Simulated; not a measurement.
**Charge state 0 of V_B in BP (F-43m)**

One charge state (0) of a vacancy in BP (F-43m), run in a cell of 64 host atoms with 1 B taken out.

Calculated with an electronic-structure code; plane-wave PAW DFT, r2SCAN; relaxation and single points of a defect supercell.

**1. The structure**

The cell holds 63 atoms: 31 B and 32 P. Cell: a = 9.073 Å, b = 9.073 Å, c = 9.073 Å, α = 90.0°, β = 90.0°, γ = 90.0°. It derives from BP (space group F-43m). Nearest the centre at fractional (0.500, 0.500, 0.500): P8 at 1.96 Å, P31 at 1.96 Å, P53 at 1.96 Å, P46 at 1.96 Å, B27 at 3.21 Å, B28 at 3.21 Å, B19 at 3.21 Å, B12 at 3.21 Å.

The host's dielectric constants go in as inputs: 9.31 for the electrons alone, 9.42 with the ions, computed on the host (DFPT, PBEsol, on the r2SCAN cell), and a cell off the functional's own equilibrium shifts the ionic part.

The cell's shortest repeat is 9.1 Å.

The total moment is held at 3 μB.

**2. Relaxing the atoms, r2SCAN**

Each atom starts 0.05 Å or so off its site in a random direction: a symmetric start keeps its symmetry, and would miss off-centre moves and Jahn–Teller distortions. Forces are taken at the zone centre alone. The moment is locked at 3 μB to get this spin state; other moments, where tried, are runs of their own.

The input, q0_M3.relax_smeared/input.yaml:

```yaml
crystal:
  lattice:
    - [9.07308355, 0.0, 0.0]
    - [0.0, 0.0, -9.07308355]
    - [0.0, 9.07308355, 0.0]
  atoms:
    - { symbol: B, position: [0.0, 0.0, 0.0] }
    - { symbol: B, position: [0.0, 0.25, 0.25] }
    - { symbol: B, position: [0.25, 0.0, 0.25] }
    - { symbol: B, position: [0.25, 0.25, 0.0] }
    - { symbol: P, position: [0.125, 0.125, 0.375] }
    - { symbol: P, position: [0.125, 0.375, 0.125] }
    - { symbol: P, position: [0.375, 0.125, 0.125] }
    - { symbol: P, position: [0.375, 0.375, 0.375] }
    - { symbol: B, position: [0.0, 0.0, 0.5] }
    - { symbol: B, position: [0.0, 0.25, 0.75] }
    - { symbol: B, position: [0.25, 0.0, 0.75] }
    - { symbol: B, position: [0.25, 0.25, 0.5] }
    - { symbol: P, position: [0.125, 0.125, 0.875] }
    - { symbol: P, position: [0.125, 0.375, 0.625] }
    - { symbol: P, position: [0.375, 0.125, 0.625] }
    - { symbol: P, position: [0.375, 0.375, 0.875] }
    - { symbol: B, position: [0.0, 0.5, 0.0] }
    - { symbol: B, position: [0.0, 0.75, 0.25] }
    - { symbol: B, position: [0.25, 0.5, 0.25] }
    - { symbol: B, position: [0.25, 0.75, 0.0] }
    - { symbol: P, position: [0.125, 0.625, 0.375] }
    - { symbol: P, position: [0.125, 0.875, 0.125] }
    - { symbol: P, position: [0.375, 0.625, 0.125] }
    - { symbol: P, position: [0.375, 0.875, 0.375] }
    - { symbol: B, position: [0.0, 0.5, 0.5] }
    - { symbol: B, position: [0.0, 0.75, 0.75] }
    - { symbol: B, position: [0.25, 0.5, 0.75] }
    - { symbol: B, position: [0.25, 0.75, 0.5] }
    - { symbol: P, position: [0.125, 0.625, 0.875] }
    - { symbol: P, position: [0.125, 0.875, 0.625] }
    - { symbol: P, position: [0.375, 0.625, 0.625] }
    - { symbol: P, position: [0.375, 0.875, 0.875] }
    - { symbol: B, position: [0.5, 0.0, 0.0] }
    - { symbol: B, position: [0.5, 0.25, 0.25] }
    - { symbol: B, position: [0.75, 0.0, 0.25] }
    - { symbol: B, position: [0.75, 0.25, 0.0] }
    - { symbol: P, position: [0.625, 0.125, 0.375] }
    - { symbol: P, position: [0.625, 0.375, 0.125] }
    - { symbol: P, position: [0.875, 0.125, 0.125] }
    - { symbol: P, position: [0.875, 0.375, 0.375] }
    - { symbol: B, position: [0.5, 0.0, 0.5] }
    - { symbol: B, position: [0.5, 0.25, 0.75] }
    - { symbol: B, position: [0.75, 0.0, 0.75] }
    - { symbol: B, position: [0.75, 0.25, 0.5] }
    - { symbol: P, position: [0.625, 0.125, 0.875] }
    - { symbol: P, position: [0.625, 0.375, 0.625] }
    - { symbol: P, position: [0.875, 0.125, 0.625] }
    - { symbol: P, position: [0.875, 0.375, 0.875] }
    - { symbol: B, position: [0.5, 0.5, 0.0] }
    - { symbol: B, position: [0.5, 0.75, 0.25] }
    - { symbol: B, position: [0.75, 0.5, 0.25] }
    - { symbol: B, position: [0.75, 0.75, 0.0] }
    - { symbol: P, position: [0.625, 0.625, 0.375] }
    - { symbol: P, position: [0.625, 0.875, 0.125] }
    - { symbol: P, position: [0.875, 0.625, 0.125] }
    - { symbol: P, position: [0.875, 0.875, 0.375] }
    - { symbol: B, position: [0.5, 0.75, 0.75] }
    - { symbol: B, position: [0.75, 0.5, 0.75] }
    - { symbol: B, position: [0.75, 0.75, 0.5] }
    - { symbol: P, position: [0.625, 0.625, 0.875] }
    - { symbol: P, position: [0.625, 0.875, 0.625] }
    - { symbol: P, position: [0.875, 0.625, 0.625] }
    - { symbol: P, position: [0.875, 0.875, 0.875] }
  host:
    repeats: [2, 2, 2]
    atoms:
      - { symbol: B, position: [0.0, 0.0, 0.0] }
      - { symbol: B, position: [0.0, 0.5, 0.5] }
      # ... 6 more atoms of the perfect host
basis:
  ecutwfc: 500
  xc_grid: 2
hamiltonian:
  xc: r2scan
kpoints:
  mp_grid: { grid: [1, 1, 1] }
magnetization:
  spin_polarized: true
  initial_magnetization: 3
  spin_locking: { lock_magnetization: hard }
scf:
  occupations: { method: fermi_dirac, width: 0.01 }
  max_iter: 60
output:
  forces: true
  charged_corrections:
    epsilon: 9.31
    static_epsilon: 9.42
    defect_position: [0.5, 0.5, 0.5]
relax:
  f_tol: 0.01
  max_steps: 80
  random_displacement: { amplitude: 0.05, seed: 137 }
checkpoint:
  write: "../q0_M3.relax_smeared.run"
  compress: false
  write_wavefunctions: true
  write_every: 100000
```

Command:

```console
$ dft run input.yaml --threads 4 --pin off --max-ram 9420MiB --backend cpu --events-out ev --progress --plain --runs-dir out
```

Numbers of over 12 decimals in the logs are rounded to 6 here.

The log of the run:

```text
[... repeated set-up lines and file paths are left out, and long positions are rounded to six places ...]
Warning: This run holds its total moment fixed (magnetization.spin_locking.lock_magnetization: hard) and mixes its density by anderson or broyden (scf.mixing.algorithm, typed or taken by auto). [...]
Engine: dft, aarch64-unknown-linux-gnu
Pseudopotentials: kind: paw
Pseudopotential: B, paw, valence charge 3, recommended cutoff 500 eV (meta_gga), B.paw
Pseudopotential: P, paw, valence charge 5, recommended cutoff 500 eV (meta_gga), P.paw
Functional definition: r2SCAN
  parameter k0 = 0.174
  parameter k1 = 0.065
  parameter a1 = 4.9479
  exchange = r2scan_x(k0 = k0, k1 = k1, a1 = a1)
  correlation = r2scan_c
Crystal: 63 atoms, lattice volume = 746.904 Å³
Basis set: ecut = 500 eV, 18949 PW (Γ), exchange–correlation on 144×144×144 points (8 copies of the dense FFT grid, shifted against one another)
Bands: 191, of which v1, the nominal top of the filled ones, is band 127 counted from 1 (126 counted from 0)
Symmetry: 1 space group operations
k-points: 1
Non-local potential: B, projectors of the file, l = 0: 2, l = 1: 2, l = 2: 1
Non-local potential: P, projectors of the file, l = 0: 2, l = 1: 2, l = 2: 2
PAW form: soft (Blöchl's): semilocal exchange-correlation on the pseudo side does not see the compensation charge
PAW frozen core: B, regenerated for the run's functional (the file was generated under x = pbe(κ = 0.804, μ = 0.219515), c = pbe(β = 0.066725))
PAW frozen core: P, regenerated for the run's functional (the file was generated under x = pbe(κ = 0.804, μ = 0.219515), c = pbe(β = 0.066725))
PAW one-centre angular grid: B, 302 points (default); XC on 160 Gauss nodes
PAW one-centre angular grid: P, 302 points (default); XC on 160 Gauss nodes
Initial density: superposition of atomic densities (chi_scale 0.1, normalization cell)
Starting moments: Σ|m| = 3 μB on 63 of 63 sites
Initial wavefunctions: pseudopotential atomic-orbital guess
Functional: x = r2scan, c = r2scan; τ floored in thin density (d = 2e-4 eV/Å³)
SCF iter   1: F=—  HF=-29177.900428 eV  |F-HF|=—  |Δ(HF+E_count)|=         —  Δρ=4.40e-2 (↑4.36e-2 ↓4.40e-2)  dr2=6.00e1  dr2_τ=1.69e0  dr2_m=2.20e-1  M=3.000 μB ∫|m|=3.009 μB  β_m=1.20  ethr=3.10e-3  ⟨swp⟩=7.0  Hψ=1942  notcnv=0  defer=48
preconditioner: auto → Resta (q_TF=auto, 2.278 Å⁻¹)  ε∞=4.5  [insulator: Δε(μ)=0.777 eV  Ē_g=11.550 eV  σ=0.010 eV  W_gap=1.00  n_scr=146 (ndim 8)  ℏωp=21.6 eV  f_vac=0.000  D(μ)=0.00/eV (n_scr^D=0)  ε∞_Penn≈4.5]
spin=Collinear: Resta preconditioning applied to the charge; magnetization (m = ρ↑ − ρ↓) channel mixes plain (no charge-response kernel on spin).
SCF iter   2: F=—  HF=-29169.825148 eV  |F-HF|=—  |Δ(HF+E_count)|=    8.08e0  Δρ=3.01e-2 (↑3.00e-2 ↓3.01e-2)  dr2=2.70e1  dr2_τ=4.82e-2  dr2_m=5.13e-3  M=3.000 μB ∫|m|=3.217 μB  β_m=1.20  ethr=3.10e-3  ⟨swp⟩=2.5  Hψ=681  notcnv=0  defer=115  κ⁻¹=1.0e0(r=1)
SCF iter   3: F=—  HF=-29165.550206 eV  |F-HF|=—  |Δ(HF+E_count)|=    4.27e0  Δρ=1.07e-2 (↑1.06e-2 ↓1.07e-2)  dr2=3.06e0  dr2_τ=1.17e-2  dr2_m=8.15e-3  M=3.000 μB ∫|m|=3.330 μB  β_m=1.20  ethr=3.10e-3  ⟨swp⟩=2.0  Hψ=534  notcnv=0  defer=115  κ⁻¹=5.9e-2(r=2)
SCF iter   4: F=—  HF=-29165.550597 eV  |F-HF|=—  |Δ(HF+E_count)|=   3.91e-4  Δρ=5.48e-3 (↑5.40e-3 ↓5.48e-3)  dr2=9.54e-1  dr2_τ=2.24e-3  dr2_m=9.27e-4  M=3.000 μB ∫|m|=3.260 μB  β_m=1.20  ethr=1.21e-3  ⟨swp⟩=2.5  Hψ=478  notcnv=0  defer=115  κ⁻¹=7.5e-3(r=3)
SCF iter   5: F=—  HF=-29165.501545 eV  |F-HF|=—  |Δ(HF+E_count)|=   4.91e-2  Δρ=1.24e-3 (↑1.24e-3 ↓1.23e-3)  dr2=2.89e-2  dr2_τ=9.34e-4  dr2_m=3.09e-3  M=3.000 μB ∫|m|=3.223 μB  β_m=1.20  ethr=3.77e-4  ⟨swp⟩=2.5  Hψ=499  notcnv=0  defer=115  κ⁻¹=7.7e-4(r=4)
SCF iter   6: F=—  HF=-29165.514498 eV  |F-HF|=—  |Δ(HF+E_count)|=   1.30e-2  Δρ=8.31e-4 (↑8.30e-4 ↓8.31e-4)  dr2=1.55e-2  dr2_τ=3.81e-4  dr2_m=1.74e-4  M=3.000 μB ∫|m|=3.240 μB  β_m=1.20  ethr=1.14e-5  ⟨swp⟩=3.5  Hψ=545  notcnv=0  defer=115  κ⁻¹=1.3e-4(r=5)
SCF iter   7: F=—  HF=-29165.518054 eV  |F-HF|=—  |Δ(HF+E_count)|=   3.56e-3  Δρ=4.09e-4 (↑3.85e-4 ↓4.09e-4)  dr2=2.04e-3  dr2_τ=8.40e-5  dr2_m=4.86e-5  M=3.000 μB ∫|m|=3.239 μB  β_m=1.20  ethr=6.14e-6  ⟨swp⟩=2.5  Hψ=580  notcnv=0  defer=115  κ⁻¹=5.0e-5(r=6)
SCF iter   8: F=—  HF=-29165.519795 eV  |F-HF|=—  |Δ(HF+E_count)|=   1.74e-3  Δρ=2.17e-4 (↑1.92e-4 ↓2.17e-4)  dr2=7.92e-4  dr2_τ=1.36e-5  dr2_m=2.02e-5  M=3.000 μB ∫|m|=3.241 μB  β_m=1.20  ethr=8.06e-7  ⟨swp⟩=2.5  Hψ=558  notcnv=0  defer=115  κ⁻¹=6.4e-6(r=7)
SCF iter   9: F=—  HF=-29165.520212 eV  |F-HF|=—  |Δ(HF+E_count)|=   4.17e-4  Δρ=4.08e-5 (↑4.08e-5 ↓3.50e-5)  dr2=3.18e-5  dr2_τ=7.95e-7  dr2_m=1.75e-6  M=3.000 μB ∫|m|=3.241 μB  β_m=1.20  ethr=3.13e-7  ⟨swp⟩=2.0  Hψ=493  notcnv=0  defer=115  κ⁻¹=1.2e-6(r=8)
SCF iter  10: F=—  HF=-29165.520225 eV  |F-HF|=—  |Δ(HF+E_count)|=   1.32e-5  Δρ=1.59e-5 (↑1.59e-5 ↓1.56e-5)  dr2=4.44e-6  dr2_τ=3.00e-7  dr2_m=1.28e-7  M=3.000 μB ∫|m|=3.240 μB  β_m=1.20  ethr=1.26e-8  ⟨swp⟩=2.5  Hψ=504  notcnv=0  defer=115  κ⁻¹=3.0e-7(r=8)
SCF iter  11: F=-29165.520217 eV  HF=-29165.520220 eV  |F-HF|=2.54e-6  |Δ(HF+E_count)|=   5.48e-6  Δρ=8.98e-6 (↑8.27e-6 ↓8.98e-6)  dr2=1.45e-6  dr2_τ=9.88e-8  dr2_m=1.52e-8  M=3.000 μB ∫|m|=3.239 μB  ethr=9.88e-10  ⟨swp⟩=4.0  Hψ=988  notcnv=0
SCF 1 converged in 11 iterations: F = -29165.520217 eV  dr2 = 1.45e-6
  greatest PAW one-centre occupation: 0.799 electrons in one spin orbital (limit 2), on the P atom at site 30 (counted from 0), in its partial waves of l = 0
relax step   1: F+E_penalty+E_count = -29165.52021722 eV  Δ(F+E_penalty+E_count) = +0.000e0 eV  max|allowed force component| = 1.690e0 eV/Å  Δτ_max = 0.0000 Å  (11 SCF iters, dr2 threshold 2.50e-6 eV, accepted)
[... the SCF cycles and remarks between the steps are left out from here to the last step ...]
relax step   2: F+E_penalty+E_count = -29166.78158030 eV  Δ(F+E_penalty+E_count) = -1.261e0 eV  max|allowed force component| = 9.204e-1 eV/Å  Δτ_max = 0.1149 Å  (7 SCF iters, dr2 threshold 1.00e-4 eV, accepted)
relax step   3: F+E_penalty+E_count = -29167.17125411 eV  Δ(F+E_penalty+E_count) = -3.897e-1 eV  max|allowed force component| = 2.160e-2 eV/Å  Δτ_max = 0.0484 Å  (7 SCF iters, dr2 threshold 5.29e-5 eV, accepted)
relax step   4: F+E_penalty+E_count = -29167.17125605 eV  Δ(F+E_penalty+E_count) = -1.947e-6 eV  max|allowed force component| = 2.160e-2 eV/Å  Δτ_max = 0.0000 Å  (5 SCF iters, accepted)
SCF iter   1: F=—  HF=-29167.170961 eV  |F-HF|=—  |Δ(HF+E_count)|=         —  Δρ=7.60e-5 (↑7.60e-5 ↓7.60e-5)  dr2=1.42e-4  dr2_τ=1.70e-5  dr2_m=1.34e-6  M=3.000 μB ∫|m|=3.253 μB  β_m=1.20  ethr=9.48e-7  ⟨swp⟩=5.0  Hψ=981  notcnv=0  defer=115
SCF iter   2: F=—  HF=-29167.170999 eV  |F-HF|=—  |Δ(HF+E_count)|=   3.83e-5  Δρ=5.47e-5 (↑5.47e-5 ↓5.46e-5)  dr2=6.81e-5  dr2_τ=1.51e-7  dr2_m=6.06e-8  M=3.000 μB ∫|m|=3.253 μB  β_m=1.20  ethr=5.61e-8  ⟨swp⟩=2.0  Hψ=561  notcnv=0  defer=115  κ⁻¹=1.0e0(r=1)
SCF iter   3: F=—  HF=-29167.171523 eV  |F-HF|=—  |Δ(HF+E_count)|=   5.23e-4  Δρ=2.63e-5 (↑2.61e-5 ↓2.63e-5)  dr2=1.33e-5  dr2_τ=3.85e-8  dr2_m=1.92e-8  M=3.000 μB ∫|m|=3.253 μB  β_m=1.20  ethr=2.69e-8  ⟨swp⟩=3.0  Hψ=516  notcnv=0  defer=115  κ⁻¹=1.9e-1(r=2)
SCF iter   4: F=—  HF=-29167.171523 eV  |F-HF|=—  |Δ(HF+E_count)|=   2.08e-7  Δρ=7.68e-6 (↑7.38e-6 ↓7.68e-6)  dr2=1.36e-6  dr2_τ=2.82e-9  dr2_m=1.04e-8  M=3.000 μB ∫|m|=3.253 μB  β_m=1.20  ethr=5.27e-9  ⟨swp⟩=2.5  Hψ=478  notcnv=0  defer=115  κ⁻¹=6.0e-3(r=3)
SCF iter   5: F=—  HF=-29167.171523 eV  |F-HF|=—  |Δ(HF+E_count)|=   2.23e-7  Δρ=2.56e-6 (↑2.56e-6 ↓2.49e-6)  dr2=1.14e-7  dr2_τ=1.45e-9  dr2_m=6.47e-9  M=3.000 μB ∫|m|=3.253 μB  β_m=1.20  ethr=5.36e-10  ⟨swp⟩=3.0  Hψ=519  notcnv=0  defer=115  κ⁻¹=1.1e-3(r=4)
SCF iter   6: F=-29167.171523 eV  HF=-29167.171523 eV  |F-HF|=8.28e-9  |Δ(HF+E_count)|=   6.07e-8  Δρ=1.34e-6 (↑1.34e-6 ↓1.34e-6)  dr2=3.94e-8  dr2_τ=2.60e-10  dr2_m=8.50e-10  M=3.000 μB ∫|m|=3.253 μB  ethr=3.95e-11  ⟨swp⟩=4.0  Hψ=989  notcnv=0
SCF 5 converged in 6 iterations: F = -29167.171523 eV  dr2 = 3.94e-8
relax step   5: F+E_penalty+E_count = -29167.17152304 eV  Δ(F+E_penalty+E_count) = -2.670e-4 eV  max|allowed force component| = 1.110e-3 eV/Å  Δτ_max = 0.0018 Å  (6 SCF iters, accepted)
NSCF: frozen V_eff on 1 k-points
the band table was solved once a step of the walk had ended and its energy, with any forces and stress, was formed, with the checks that follow a solve (2074 applications of the Hamiltonian). They found nothing against the state; [...]
iter 1 solved again at ethr=1.56e-11 eV; its pass at ethr=3.10e-3 eV (dr2=3.95e-8 eV) is discarded
SCF iter   1: F=—  HF=-29167.171523 eV  |F-HF|=—  |Δ(HF+E_count)|=         —  Δρ=1.34e-6 (↑1.34e-6 ↓1.34e-6)  dr2=3.95e-8  dr2_τ=2.60e-10  dr2_m=8.52e-10  M=3.000 μB ∫|m|=3.253 μB  β_m=1.20  ethr=1.56e-11  ⟨swp⟩=1.0  Hψ=1062  notcnv=0
SCF iter   2: F=-29167.171523 eV  HF=-29167.171523 eV  |F-HF|=6.20e-9  |Δ(HF+E_count)|=   8.48e-9  Δρ=9.78e-7 (↑9.78e-7 ↓9.77e-7)  dr2=2.09e-8  dr2_τ=7.80e-11  dr2_m=8.37e-11  M=3.000 μB ∫|m|=3.253 μB  ethr=1.56e-11  ⟨swp⟩=3.5  Hψ=857  notcnv=0
SCF 6 converged in 2 iterations: F = -29167.171523 eV  dr2 = 2.09e-8
NSCF: frozen V_eff on 1 k-points
the band table was solved once a step of the walk had ended and its energy, with any forces and stress, was formed, with the checks that follow a solve (1418 applications of the Hamiltonian). They found nothing against the state; [...]
SCF converged after 2 iterations
Stability not checked: this state was not tested for a lower state beside it, because the mixer in use, unlike msr1, does not test its closes by its own steps (another_mixer; see scf.mixing.algorithm and scf.lower_state_search)
Magnetization: 3.0000 μB (128.0000 up, 125.0000 down)
Absolute magnetization: 3.2596 μB (∫|ρ↑−ρ↓|, with the PAW one-centre terms)
Spin contamination: 0.0187 ħ² per cell (⟨S²⟩ above its minimum at these occupations)
Per-site moments (μB) at R_I (Å): [(0.010059, 0.811023), (0.00542852, 0.809829), (0.00542913, 0.809828), [... 60 left out ...]
Free energy (F): -29167.171523 eV
Harris-Foulkes:  -29167.171523 eV  (|F-HF|=6.20e-9)
Internal energy: -29167.171523 eV  (E = F + TS)
E sigma→0 (E₀):  -29167.171523 eV
Fermi energy:    9.892564 (↑ 10.092824, ↓ 9.478076) eV
--- Per-component energies (eV) ---
  E_band       = 589.164526
  E_kinetic    = 3856.901731
  E_local      = -2246.115211  (includes V_loc(G=0)·N_el)
  E_nonlocal   = 1400.319650
  E_hartree    = 588.895729
  E_xc         = -2883.500348
  E_vxc        = -3418.296626  (∫ρ·V_xc dr)
  E_paw        = -20907.096974  (= ΣΔE_a)
  E_vpaw       = -337.316221  (= ΣTr[D̂ρ^β])
  E_aug_tail   = -0.000031  (compensation charges beyond the density's cutoff)
  E_vtau       = 155.879965  (kinetic-family band-sum trace: ∫τ·v_τ [+ j·A + Jᵃ·Aᵃ] dr)
  E_ewald      = -8973.097416
  E_core_change = -3.478653  (= ΣΔE_core)
  E_smearing   = -0.000000  (= −TS)
  E_closure    = -0.000000  (closes the sum)
  Σ components = -29167.171523   (vs F -29167.171523, Δ=0.00e0)
--- Forces (eV/Å), atoms counted from 1 ---
  atom   1  B      0.00018785     0.00002178    -0.00002292
  atom   2  B     -0.00024425    -0.00004874     0.00022417
  [... 5 atoms left out ...]
  atom   8  P      0.00057637     0.00106149     0.00019131
  [... 3 atoms left out ...]
  atom  12  B     -0.00002646    -0.00026447     0.00025054
  [... 6 atoms left out ...]
  atom  19  B     -0.00077264    -0.00092755    -0.00073482
  [... 7 atoms left out ...]
  atom  27  B      0.00076303    -0.00011664    -0.00017225
  atom  28  B     -0.00002713     0.00068996    -0.00010852
  [... 2 atoms left out ...]
  atom  31  P     -0.00099277    -0.00091925    -0.00043862
  [... 12 atoms left out ...]
  atom  44  B      0.00027302    -0.00079887     0.00026407
  [... 1 atom left out ...]
  atom  46  P     -0.00054694     0.00023861    -0.00085704
  [... 3 atoms left out ...]
  atom  50  B      0.00003985     0.00050942     0.00071222
  [... 2 atoms left out ...]
  atom  53  P      0.00027247    -0.00066216    -0.00112768
  [... 10 atoms left out ...]
  max |Σ_I F_I| component: 1.17e-3 eV/Å
--- Band table (eV) ---
  k-point 0 ↑: bands = ["-7.1559", "-5.6539", "-5.6538", "-5.6280", [... 183 left out ...] "15.9798", "16.1452", "16.1452", "16.1453"]
  k-point 0 ↓: bands = ["-7.1111", "-5.6171", "-5.6171", "-5.5762", [... 183 left out ...] "16.0801", "16.2416", "16.2417", "16.2417"]
--- Relaxed structure (5 steps of the walk, 5 accepted, 0 SCFs on fresh bases) ---
  F+E_penalty+E_count = -29167.17152304 eV   max|allowed force component| = 1.110e-3 eV/Å
  atoms:
    - { symbol: B, position: [-0.000227, 5.2101696226139235e-5, 5.270301250401367e-5] }
    - { symbol: B, position: [-0.000232, 0.250186, 0.250184] }
    [... 5 atoms left out ...]
    - { symbol: P, position: [0.370192, 0.370469, 0.370468] }
    [... 3 atoms left out ...]
    - { symbol: B, position: [0.249559, 0.249839, 0.500171] }
    [... 6 atoms left out ...]
    - { symbol: B, position: [0.249566, 0.500163, 0.249842] }
    [... 7 atoms left out ...]
    - { symbol: B, position: [0.249555, 0.499933, 0.750270] }
    - { symbol: B, position: [0.249568, 0.750262, 0.499936] }
    [... 2 atoms left out ...]
    - { symbol: P, position: [0.370206, 0.629619, 0.629633] }
    [... 12 atoms left out ...]
    - { symbol: B, position: [0.749988, 0.249839, 0.499941] }
    [... 1 atom left out ...]
    - { symbol: P, position: [0.629359, 0.370468, 0.629635] }
    [... 3 atoms left out ...]
    - { symbol: B, position: [0.499662, 0.750269, 0.249837] }
    [... 2 atoms left out ...]
    - { symbol: P, position: [0.629339, 0.629615, 0.370488] }
    [... 10 atoms left out ...]
```

Run time: 82 s. Hardware: 4 threads of Arm Neoverse V1, shared host; peak memory 1.6 GiB; 5.4 min of CPU time.

Step by step:

| step | energy less that of the first step (eV) | largest force component (eV/Å) |
| --- | --- | --- |
| 1 | 0.0000 | 1.6904 |
| 2 | -1.2614 | 0.9204 |
| 3 | -1.6510 | 0.0216 |
| 4 | -1.6510 | 0.0216 |
| 5 | -1.6513 | 0.0011 |

The atoms that moved most (Å, from the sites as typed, ahead of the random displacement, the mean shift of all atoms taken out):

| atom | dx | dy | dz | length |
| --- | --- | --- | --- | --- |
| P8 | -0.042 | -0.042 | 0.042 | 0.072 |
| P46 | 0.042 | 0.042 | 0.042 | 0.072 |
| P31 | -0.041 | 0.042 | -0.041 | 0.072 |
| P53 | 0.041 | -0.041 | -0.041 | 0.072 |
| P54 | 0.002 | -0.004 | -0.004 | 0.006 |
| P7 | -0.002 | -0.004 | 0.004 | 0.006 |
| P55 | 0.004 | -0.004 | -0.002 | 0.006 |
| P5 | -0.004 | -0.002 | 0.004 | 0.006 |

The largest force component ends at 0.0011 eV/Å, within the tolerance of 0.01 eV/Å. The energy fell by 1.65 eV, counted from the randomly displaced start.

The atoms nearest to the centre after the run:

| atom | distance (Å) |
| --- | --- |
| P53 | 2.035 |
| P46 | 2.035 |
| P8 | 2.037 |
| P31 | 2.038 |
| B51 | 3.209 |
| B44 | 3.209 |
| B59 | 3.209 |
| B58 | 3.210 |
| B34 | 3.210 |
| B42 | 3.211 |
| B50 | 3.211 |
| B57 | 3.211 |
| B19 | 3.212 |
| B12 | 3.212 |
| B28 | 3.212 |
| B27 | 3.212 |

(Part 1 of 3 ends here.)

[Logs are printed without paths, hosts, clocks, repeated set-up lines and the standing remarks that a program may print on its own settings, such as how far it seeks lower states.]

[Hosts, paths, dates, database ids (printed as entryN), source tags and the programs' standing remarks are cut or masked in the printed files.]

[A defect's name tells the site on which it was built; relaxed atoms can leave that site.]

[For some hosts the program warned that the k-mesh of the response run may be too coarse for force constants and the static dielectric constant; such warnings are not shown here.]
